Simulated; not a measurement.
# Phonon transport in ThSb (Fm-3m)

Aim: the lattice thermal conductivity of ThSb against temperature, and which phonons carry it.

Program: an electronic-structure code. Level of theory: DFT PBE, scalar-relativistic, plane waves, norm-conserving pseudopotentials (unnamed code's own file for Th). Results are calculated unless marked as measured.

This is a report of a sequence of runs, with most program output left out.

**1. Set-up**

Symmetry: Fm-3m, No. 225, cubic system. Conventional cell: a = 6.318 Å, b = 6.318 Å, c = 6.318 Å, α = 90.00°, β = 90.00°, γ = 90.00°. Nearest to Th lie 6 Sb at 3.16 Å. Sb has 6 Th at 3.16 Å nearest. Farther neighbours are not listed.

**2. A first coarse run**

Before spending time, one coarse run tells the gap and the pressure of the starting cell.

File input.yaml:

```yaml
crystal:
  lattice:
    - [0.0, 3.159, 3.159]
    - [3.159, 0.0, 3.159]
    - [3.159, 3.159, 0.0]
  atoms:
    - { symbol: Th, position: [0.0, 0.0, 0.0] }
    - { symbol: Sb, position: [0.5, 0.5, 0.5] }
kpoints:
  mp_grid: { grid: [6, 6, 6] }
hamiltonian:
  xc: pbe
  pseudopotentials: { kind: nc, accuracy: standard }
scf:
  occupations: { method: gaussian, width: 0.1 }
  lower_state_search: "off"
output:
  forces: true
  stress: true
  eigenvalues: true
```

Run with:

```sh
dft run input.yaml --threads 18 --pin off --max-ram 92160MiB --backend cuda --events-out ev --progress --plain --runs-dir out --max-vram 78GiB
```

Elapsed: 1.1 s, on 1 × NVIDIA GB200 with 18 threads of Arm Neoverse V2, shared host; peak memory 0.98 GiB; 1.3 s of CPU time.

Numbers from this step:

| Property | Result |
| --- | --- |
| pressure | 2.167 GPa |
| volume per atom | 31.52 Å³/atom |
| gap on the k-mesh | 0 eV |

The start is under 2.2 GPa at this level and looks like a metal on this mesh.

**3. The given cell once more, occupations Gaussian, smearing width 0.1 eV**

The cell is kept at the size of the database entry and symmetry fixes every atom, so there is nothing to relax; the run only refines mesh or occupations.

input.yaml, as its differences from that of step 2:

```diff
@@ -9,3 +9,3 @@
 kpoints:
-  mp_grid: { grid: [6, 6, 6] }
+  mp_grid: { grid: [12, 12, 12] }
 hamiltonian:
```

The mesh is denser.

It took 1.2 s on 1 × NVIDIA GB200 with 18 threads; peak memory 0.98 GiB; 2.3 s of CPU time.

This step gave:

| Quantity | Value |
| --- | --- |
| pressure | 2.108 GPa |

The static pressure at this volume is 2.1 GPa, so this functional's own equilibrium cell is larger.

**4. Single point at the given cell, occupations Methfessel-Paxton, smearing width 0.2 eV**

input.yaml, as its differences from that of step 3:

```diff
@@ -14,3 +14,3 @@
 scf:
-  occupations: { method: gaussian, width: 0.1 }
+  occupations: { method: methfessel_paxton, width: 0.2 }
   lower_state_search: "off"
```

It took 1 s on 1 × NVIDIA GB200 with 18 threads; peak memory 1 GiB.

This step gave:

| Quantity | Value |
| --- | --- |
| pressure | 2.092 GPa |

The static pressure at this volume is 2.1 GPa, so this functional's own equilibrium cell is larger.

**5. A first look at the harmonic spectrum**

Third-order constants cost many supercell runs, so a linear-response run first checks that the crystal is harmonically stable.

input.yaml, the sections that differ from step 4:

```yaml
output:
  eigenvalues: true
phonons:
  method: dfpt
  qmesh: [3, 3, 3]
  temperatures: { t_max: 400, t_step: 50 }
  qpath:
    path:
      - [[0.0, 0.0, 0.0], [0.5, 0.0, 0.5], [0.5, 0.25, 0.75], [0.375, 0.375, 0.75], [0.0, 0.0, 0.0], [0.5, 0.5, 0.5], [0.625, 0.25, 0.625], [0.5, 0.25, 0.75], [0.5, 0.5, 0.5], [0.375, 0.375, 0.75]]
      - [[0.625, 0.25, 0.625], [0.5, 0.0, 0.5]]
    npoints: 10
# crystal, kpoints, hamiltonian, scf: as in step 4
```

Run time: 12 s. Hardware: 1 × NVIDIA GB200 with 18 threads; peak memory 3.6 GiB; 43 s of CPU time.

This step gave:

```
Γ frequencies                            : 0, 0, 0, 161.5, 161.5, 161.5 cm⁻¹ (negative: imaginary)
lowest frequency on the path             : 0 cm⁻¹
zero-point energy                        : 0.03916 eV/cell
point group                              : m-3m
highest frequency                        : 161.5 cm⁻¹
Debye temperature from the second moment : 212 K
```

No LO-TO term. The phonon branches at the labelled points (cm⁻¹):

```tsv
point	branch 1	branch 2	branch 3	branch 4	branch 5	branch 6
Γ	0	0	0	162	162	162
halfway	32	32	86	136	157	157
X	19	40	40	155	155	156
halfway	29	42	66	148	155	155
W	41	41	90	137	154	154
halfway	37	50	83	141	153	155
K	35	66	68	147	148	155
halfway	37	76	84	141	142	156
Γ	0	0	0	162	162	162
halfway	58	58	70	149	150	150
L	87	87	93	135	135	141
halfway	66	81	84	139	142	148
U	35	66	68	147	148	155
halfway	37	50	83	141	153	155
W	41	41	90	137	154	154
halfway	66	66	90	137	147	148
L	87	87	93	135	135	141
halfway	66	81	84	139	142	148
K	35	66	68	147	148	155
jump to U	35	66	68	147	148	155
halfway	25	48	50	153	153	156
X	19	40	40	155	155	156
```

Tetrahedra on 18 18 18, mean over bins of 2 cm⁻¹. Phonon density of states against wavenumber; read off at these points:

wavenumber (cm⁻¹), phonon density of states (1/cm⁻¹/cell) and a bar:
```
      1.0      0.000 
      7.0      0.000 
     13.0      0.001 
     17.0      0.002 
     23.0      0.005 #
     29.0      0.011 #
     35.0      0.021 ###
     39.0      0.040 #####
     43.0      0.082 ###########
     45.0      0.061 ########
     51.0      0.044 ######
     57.0      0.041 #####
     61.0      0.040 #####
     67.0      0.041 #####
     73.0      0.044 ######
     79.0      0.051 #######
     83.0      0.064 ########
     89.0      0.093 ############
     95.0      0.000 
    101.0      0.000 
    105.0      0.000 
    111.0      0.000 
    117.0      0.000 
    123.0      0.000 
    127.0      0.000 
    133.0      0.000 
    137.0      0.151 ####################
    139.0      0.120 ################
    145.0      0.105 ##############
    149.0      0.118 ###############
    155.0      0.228 ##############################
    161.0      0.007 #
```

Lowest modes at the softest wavevector of the mesh; phase exp(i q.(R + tau)). The modes at q = (0.000, -0.333, -0.333) (shares of kinetic energy by element, %):

```tsv
mode	frequency (cm⁻¹)	Th %	Sb %
1	36.5	66	34
2	36.5	66	34
3	69.8	83	17
4	143.5	17	83
5	156.1	34	66
6	156.1	34	66
```

Displacements in mode 1 (36.5 cm⁻¹), the largest set to 1, in the home cell (x, y, z of the real part, then of the imaginary part):
```
Th1  0.00 -0.56  0.84  0.00  0.23 -0.54
Sb2  0.00  0.48 -0.88  0.00  0.37 -0.46
```

Displacements in mode 5 (156.1 cm⁻¹), the largest set to 1, in the home cell (x, y, z of the real part, then of the imaginary part):
```
Th1  0.00  0.16 -0.31  0.00 -0.17  0.42
Sb2  0.00  0.44 -0.99  0.00  0.10 -0.11
```

Harmonic. Thermo, by row:

```tsv
T (K)	F_vib (meV/atom)	S (J/mol-atom/K)	C_V (J/mol-atom/K)
0	19.58	0	0
50	18.07	8.303	12.78
100	10.63	19.97	20.27
150	-2.1	28.72	22.65
200	-18.78	35.38	23.6
250	-38.54	40.71	24.07
300	-60.82	45.12	24.33
350	-85.2	48.88	24.49
400	-111.4	52.16	24.59
```

No mode is imaginary beyond numerical noise at the solved wavevectors.

**6. Third-order constants and the Boltzmann equation**

Pairs of atoms inside the cutoff are displaced in a supercell, the forces give the cubic constants, and these give the three-phonon rates of the Boltzmann equation.

input.yaml, as its differences from that of step 5:

```diff
@@ -19,4 +19,4 @@
 phonons:
-  method: dfpt
-  qmesh: [3, 3, 3]
+  method: fd
+  qmesh: [6, 6, 6]
   temperatures: { t_max: 400, t_step: 50 }
@@ -27 +27,9 @@
     npoints: 10
+  third_order: { supercell: [3, 3, 3], pair_cutoff: 4.618 }
+  lattice_thermal_conductivity:
+    qmesh: [17, 17, 17]
+    temperatures: [50.0, 100.0, 150.0, 200.0, 300.0, 400.0, 500.0, 600.0, 800.0]
+    isotope_mass_variance:
+      - { species: Sb, variance: 6.608e-05 }
+      - { species: Th, variance: 0.0 }
+  dielectric: false
```

It took 16 min on 1 × NVIDIA GB200 with 18 threads; peak memory 16 GiB.

The run was cut off at its time limit.

**7. Summary of results**

```json
{
  "conductivity": "not obtained on sound settings"
}
```

No conductivity was obtained: the third-order run did not finish in the time allowed.

[Logs are printed without paths, hosts, clocks, repeated set-up lines and the standing remarks that a program may print on its own settings, such as how far it seeks lower states.]

[Hosts, paths, dates, database ids (printed as entryN), source tags and the programs' standing remarks are cut or masked in the printed files.]

[A step with changed settings may run another functional than the one named; its input shows which.]

[Pressures of single members of a volume series are the stress at the run's cutoff; with an incomplete basis they can lie off −dE/dV of the same runs, and they are not shown converged.]
